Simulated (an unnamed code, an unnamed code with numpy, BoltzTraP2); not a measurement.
## How the level of theory moves the band edges of MnBr2

Aim: how much do the gap and the masses of MnBr2 depend on the level of theory, and what does each level cost?

Calculated with the unnamed code; DFT PBEsol, scalar-relativistic, plane waves, PAW, in the first sound run; inputs show where later runs differ.

The database entry behind the starting cell has ideal inner coordinates that were not refined, so it need not match the best structure at ambient conditions.

### Step 1. The starting structure

Symmetry: P-3m1, No. 164, trigonal system. Conventional cell: a = 3.820 Å, b = 3.820 Å, c = 6.190 Å, α = 90.00°, β = 90.00°, γ = 120.00°. Nearest to Mn lie 6 Br at 2.69 Å. Nearest to Br lie 3 Mn at 2.69 Å. Farther neighbours and most contacts between anions are not listed.

Structure file:

```cif
data_structure
_symmetry_space_group_name_H-M 'P-3m1'
_symmetry_Int_Tables_number 164
_cell_length_a 3.8200
_cell_length_b 3.8200
_cell_length_c 6.1900
_cell_angle_alpha 90.000
_cell_angle_beta 90.000
_cell_angle_gamma 120.000
_cell_volume 78.23
loop_
_atom_site_label
_atom_site_type_symbol
_atom_site_symmetry_multiplicity
_atom_site_Wyckoff_symbol
_atom_site_fract_x
_atom_site_fract_y
_atom_site_fract_z
_atom_site_occupancy
Mn1 Mn 1 a 0.00000 0.00000 0.00000 1
Br1 Br 2 d 0.33333 0.66667 0.25000 1
```

### Step 2. Run at the given cell

The cell keeps its given size, so that the results do not carry the functional's error in volume. The ions relax in it.

Contents of input.yaml:

```yaml
crystal:
  lattice:
    - [3.82, 0.0, 0.0]
    - [-1.91, 3.308217, 0.0]
    - [0.0, 0.0, 6.19]
  atoms:
    - { symbol: Mn, position: [0.0, 0.0, 0.0], spin: 4.86 }
    - { symbol: Br, position: [0.333333, 0.666667, 0.25], spin: 0.12 }
    - { symbol: Br, position: [0.666667, 0.333333, 0.75], spin: 0.12 }
kpoints:
  mp_grid: { grid: [9, 9, 6] }
hamiltonian:
  xc: pbesol
scf:
  occupations: { method: gaussian, width: 0.02 }
output:
  forces: true
  stress: true
  eigenvalues: true
  populations: true
  write_density: true
  write_potential: true
  elf: true
  volumetric_format: npy
magnetization:
  spin_polarized: true
relax:
  adjacent_minimum: "off"
  f_tol: 0.001
  max_steps: 60
```

The run is started by

```
> dft run input.yaml --threads 2 --pin off --max-ram 5120MiB --backend cpu --events-out ev --progress --plain --runs-dir out
```

Numbers of over 12 decimals in the logs are rounded to 6 here.

What it wrote:

```text
[...]
atoms:
    - { symbol: Mn, position: [0, 0, 0] }
    - { symbol: Br, position: [0.333333, 0.666667, 0.239637] }
    - { symbol: Br, position: [0.666667, 0.333333, 0.760363] }
--- Löwdin populations: 3 sites ---
  site symbol       q [e]    m [muB]
     0     Mn     13.9847     4.6084
     1     Br      7.4236     0.1779
     2     Br      7.4236     0.1779
  spilling = 0.005800 (of n_electrons = 29.000000)
[key lines of the parts left out:]
SCF converged after 6 iterations
Magnetization: 5.0000 μB (17.0000 up, 12.0000 down)
Free energy (F): -9343.776817 eV
Fermi energy:    5.924215 eV
P = ⅓ Tr σ = 0.0927 GPa (0.927 kbar)
```

Wall time 8.4 s (2 threads of AMD EPYC 9R45, shared host); peak memory 0.55 GiB; 16 s of CPU time.

The steps of the relaxation:

```tsv
step	energy less that of the first step (eV)	largest force component (eV/Å)
1	0.0000	0.3994
2	0.0068	0.4730
3	-0.0259	0.0087
4	-0.0259	0.0000
```

Relaxation step 2 was tried and not accepted.

Forces are held to the 12 operations that the run works with; a distortion that breaks them can't arise in this run.

The atoms that moved most (Å):

```tsv
atom	dx	dy	dz	length
Br2	0.000	0.000	-0.064	0.064
Br3	0.000	0.000	0.064	0.064
```

Final coordinates:

```xyz
3
Lattice="3.8200 0.0000 0.0000 -1.9100 3.3082 0.0000 0.0000 0.0000 6.1900" Properties=species:S:1:pos:R:3 pbc="T T T"
Mn    0.0000    0.0000    0.0000
Br    0.0000    2.2055    1.4834
Br    1.9100    1.1027    4.7066
```

Numbers from this step:

| Item | Value |
| --- | --- |
| free energy | -9343.7768 eV |
| magnetization | 5.000 μB |
| absolute magnetization | 5.000 μB |
| site moments | 4.382, 0.1139, 0.1139 μB |
| pressure | 0.09268 GPa |
| energy per atom | -3114.5923 eV |
| volume per atom | 26.08 Å³ |
| gap by spin | 2.701, 2.602 eV |
| VBM k | 0, 0, -0.5 |
| CBM k | 0, 0.4444, 0 |
| gap on the ground-state mesh | 1.289 eV |
| direct gap on the ground-state mesh | 1.379 eV |

### Step 3. Curvature at the band edges

Central differences along 13 directions give the curvature at each extremum. Two step lengths are used, which the caption names.

Contents of input.yaml:

```yaml
crystal:
  lattice:
    - [3.8199999755, 0.0, 0.0]
    - [-1.9099999877, 3.3082170212, 0.0]
    - [0.0, 0.0, 6.19]
  atoms:
    - { symbol: Mn, position: [0.0, 0.0, 0.0], spin: 4.82 }
    - { symbol: Br, position: [0.3333333333, 0.6666666667, 0.2396372578], spin: 0.13 }
    - { symbol: Br, position: [0.6666666667, 0.3333333333, 0.7603627422], spin: 0.13 }
kpoints:
  mp_grid: { grid: [9, 9, 6] }
hamiltonian:
  xc: pbesol
scf:
  occupations: { method: gaussian, width: 0.01 }
  n_extra_bands: 9
output:
  eigenvalues: true
  populations: true
  eigenstates:
    kpoints:
      - [0.0, -0.5, 0.0]
      - [0.004863775, -0.502431888, 0.0]
      - [0.0, -0.495787847, 0.0]
      - [0.0, -0.5, 0.007881353]
      - [0.003439208, -0.498741162, 0.0]
      - [0.003439208, -0.504698046, 0.0]
      - [0.003439208, -0.501719604, 0.005572958]
      - [0.003439208, -0.501719604, -0.005572958]
      [... 204 more points cut here ...]
magnetization:
  spin_polarized: true
checkpoint:
  read: start.run
  write: ck
  compress: false
  write_wavefunctions: false
  write_every: 100000
```

What it wrote:

```text
[...]
k-point 2 ↑: bands = [... 11 lower, 2.8819, 3.3613, 3.5302, 3.5302, 5.2544, 5.2544, 8.9996, 9.6677, ... 5 higher]
  k-point 61 ↓: bands = [... 11 lower, 2.9473, 7.1652, 7.3245, 7.3245, 8.1274, 8.1274, 11.7190, 11.9489, ... 5 higher]
--- Löwdin populations: 3 sites ---
  site symbol       q [e]    m [muB]
     0     Mn     13.9847     4.6084
     1     Br      7.4236     0.1779
     2     Br      7.4236     0.1779
  spilling = 0.005800 (of n_electrons = 29.000000)
[key lines of the parts left out:]
SCF converged after 2 iterations
Magnetization: 5.0000 μB (17.0000 up, 12.0000 down)
Free energy (F): -9343.776852 eV
Fermi energy:    5.924362 eV
```

Wall time 4.7 s (2 threads); peak memory 0.61 GiB; 9.2 s of CPU time.

Numbers from this step:

```
free energy                     : -9343.7769 eV
gap                             : 1.277 eV
least direct gap at the extrema : 1.362 eV
```

Principal masses from central differences at 0.008 and 0.03 1/Å; none where several bands meet, where no mass tensor could be fitted or where the gap at the point is too small for a parabola. Band extrema:

```tsv
band	point	k1	k2	k3	valleys in the zone	degeneracy	E - E_VBM (eV)	direct gap there (eV)	m1 (m_e)	m2 (m_e)	m3 (m_e)	DOS mass of one valley (m_e)	conductivity mass (m_e)	non-parabolicity (1/eV)
conduction	M	0	-0.5	0	3	1	1.277	1.362	0.569	3.53	23	3.59	1.44	-
conduction	A	0	0	-0.5	1	2	1.618	1.618	-	-	-	-	-	-
valence	A	0	0	-0.5	1	2	0	1.618	-	-	-	-	-	-
valence	M	0	-0.5	0	3	1	-0.0849	1.362	0.435	1.91	9.85	2.02	1.03	-
```

The refined gap is 1.277 eV, 12 meV under the value on the ground-state mesh, which misses an extremum.

### Step 4. Self-consistent run, r2SCAN

The same cell under r2SCAN, with the cutoff that its files recommend.

This step: DFT r2SCAN, scalar-relativistic, plane waves, PAW (unnamed code).

input.yaml, the sections that differ from step 3:

```yaml
hamiltonian:
  xc: r2scan
scf:
  occupations: { method: gaussian, width: 0.01 }
output:
  forces: true
  stress: true
  eigenvalues: true
  populations: true
# crystal, kpoints, magnetization: as in step 3
# checkpoint: removed
```

What it wrote:

```text
[...]
Crystal: 3 atoms, lattice volume = 78.225 Å³
Basis set: ecut = 500 eV, 1985 PW (Γ), exchange–correlation on 120×120×192 points (64 copies of the dense FFT grid, shifted against one another)
Bands: 22, of which v1, the nominal top of the filled ones, is band 15 counted from 1 (14 counted from 0)
Symmetry: 12 space group operations
[...]
k-point 61 ↓: bands = [... 11 lower, 2.7179, 8.0079, 8.1585, 8.1585, 8.9069, 8.9069, 12.4401, 12.5666, ... 3 higher]
--- Löwdin populations: 3 sites ---
  site symbol       q [e]    m [muB]
     0     Mn     13.8821     4.6875
     1     Br      7.4835     0.1452
     2     Br      7.4835     0.1452
  spilling = 0.005203 (of n_electrons = 29.000000)
[key lines of the parts left out:]
SCF converged after 14 iterations
Magnetization: 5.0000 μB (17.0000 up, 12.0000 down)
Free energy (F): -9493.399030 eV
Fermi energy:    6.061226 eV
P = ⅓ Tr σ = 2.1991 GPa (21.991 kbar)
```

Elapsed: 6.7 s, on 2 threads; peak memory 0.75 GiB.

This step gave:

- free energy: -9493.3990 eV
- absolute magnetization: 5.001 μB
- site moments: 4.488, 0.09553, 0.09553 μB
- pressure: 2.199 GPa
- energy per atom: -3164.4663 eV
- gap by spin: 3.669, 3.589 eV
- gap on the ground-state mesh: 2.460 eV
- direct gap on the ground-state mesh: 2.558 eV

At this level the gap is 2.46 eV on the k-mesh of the self-consistent run, which can miss the band edges. The cell carries a net spin moment of 5.00 μB and an absolute one of 5.00 μB.

### Step 5. Curvature at the band edges, r2SCAN

Contents of input.yaml:

```yaml
crystal:
  lattice:
    - [3.8199999755, 0.0, 0.0]
    - [-1.9099999877, 3.3082170212, 0.0]
    - [0.0, 0.0, 6.19]
  atoms:
    - { symbol: Mn, position: [0.0, 0.0, 0.0], spin: 4.94 }
    - { symbol: Br, position: [0.3333333333, 0.6666666667, 0.2396372578] }
    - { symbol: Br, position: [0.6666666667, 0.3333333333, 0.7603627422] }
kpoints:
  mp_grid: { grid: [9, 9, 6] }
hamiltonian:
  xc: r2scan
scf:
  occupations: { method: gaussian, width: 0.01 }
  n_extra_bands: 9
output:
  eigenvalues: true
  populations: true
  eigenstates:
    kpoints:
      - [0.0, -0.5, 0.0]
      - [0.004863775, -0.502431888, 0.0]
      - [0.0, -0.495787847, 0.0]
      - [0.0, -0.5, 0.007881353]
      - [0.003439208, -0.498741162, 0.0]
      - [0.003439208, -0.504698046, 0.0]
      - [0.003439208, -0.501719604, 0.005572958]
      - [0.003439208, -0.501719604, -0.005572958]
      [... 151 more points cut here ...]
magnetization:
  spin_polarized: true
checkpoint:
  read: start.run
  write: ck
  compress: false
  write_wavefunctions: false
  write_every: 100000
```

What it wrote:

```text
[...]
k-point 2 ↑: bands = [... 11 lower, 2.4017, 2.8792, 3.2603, 3.2603, 4.8059, 4.8059, 9.4594, 10.1986, ... 5 higher]
  k-point 61 ↓: bands = [... 11 lower, 2.7179, 8.0079, 8.1584, 8.1584, 8.9069, 8.9069, 12.4402, 12.5666, ... 5 higher]
--- Löwdin populations: 3 sites ---
  site symbol       q [e]    m [muB]
     0     Mn     13.8821     4.6875
     1     Br      7.4835     0.1452
     2     Br      7.4835     0.1452
  spilling = 0.005203 (of n_electrons = 29.000000)
[key lines of the parts left out:]
SCF converged after 2 iterations
Magnetization: 5.0000 μB (17.0000 up, 12.0000 down)
Free energy (F): -9493.399030 eV
Fermi energy:    6.061206 eV
```

It took 7.3 s on 2 threads; peak memory 0.76 GiB; 14 s of CPU time.

Numbers from this step:

| Property | Result |
| --- | --- |
| site moments | 4.488, 0.09552, 0.09552 μB |
| gap | 2.445 eV |
| least direct gap at the extrema | 2.538 eV |

Principal masses from central differences at 0.008 and 0.03 1/Å; none where several bands meet, where no mass tensor could be fitted or where the gap at the point is too small for a parabola. Band extrema:

```tsv
band	point	k1	k2	k3	valleys in the zone	degeneracy	E - E_VBM (eV)	direct gap there (eV)	m1 (m_e)	m2 (m_e)	m3 (m_e)	DOS mass of one valley (m_e)	conductivity mass (m_e)	non-parabolicity (1/eV)
conduction	M	0	-0.5	0	3	1	2.445	2.538	0.549	2.84	12.4	2.68	1.33	-
valence	A	0	0	-0.5	1	2	0	2.868	-	-	-	-	-	-
valence	M	0	-0.5	0	3	1	-0.0931	2.538	0.435	1.89	12.7	2.18	1.03	-
```

The gap goes from 1.28 eV at the first level to 2.45 eV.

### Step 6. The levels side by side

This step: a comparison of the levels above (unnamed code with numpy post-processing).

Conductivity masses. Electrons: thermal values at 300 K, over all valleys and branches. Holes: thermal values at 300 K, over all valleys and branches. CPU times add up the ground-state, band and mass runs of each level on shared hosts; where the first level's ground state is a relaxation, they do not compare like with like.

```tsv
level	gap (eV)	VBM	CBM	electron conductivity mass (mₑ)	hole conductivity mass (mₑ)	CPU (s)
PBEsol, PAW	1.277	A	M	1.73	1.41	39
r2SCAN, PAW	2.445	A	M	1.56	1.43	50
```

### Step 7. Outcome

```yaml
pbesol_paw: gap 1.28 eV, A to M, electron conductivity mass 1.73 mₑ
r2scan_paw: gap 2.45 eV, A to M, electron conductivity mass 1.56 mₑ
```

In words: The electron mass moves less than the gap (1.6 to 1.7 mₑ), so the choice among these levels matters little for it. At the common cell the levels leave pressures from 0.1 to 2.2 GPa; each relaxed on its own would give another gap. Every level here is semilocal, and such functionals tend to give gaps that are too small, so their spread is no measure of the error. All levels share one cell, so the differences come from the level of theory, with the cutoffs and files that go with it.

[Launcher and loader lines and one remark on files are left out of these logs.]

[Logs are printed without paths, hosts, clocks, repeated set-up lines and the standing remarks that a program may print on its own settings, such as how far it seeks lower states.]

[Hosts, paths, dates, database ids (printed as entryN), source tags and the programs' standing remarks are cut or masked in the printed files.]
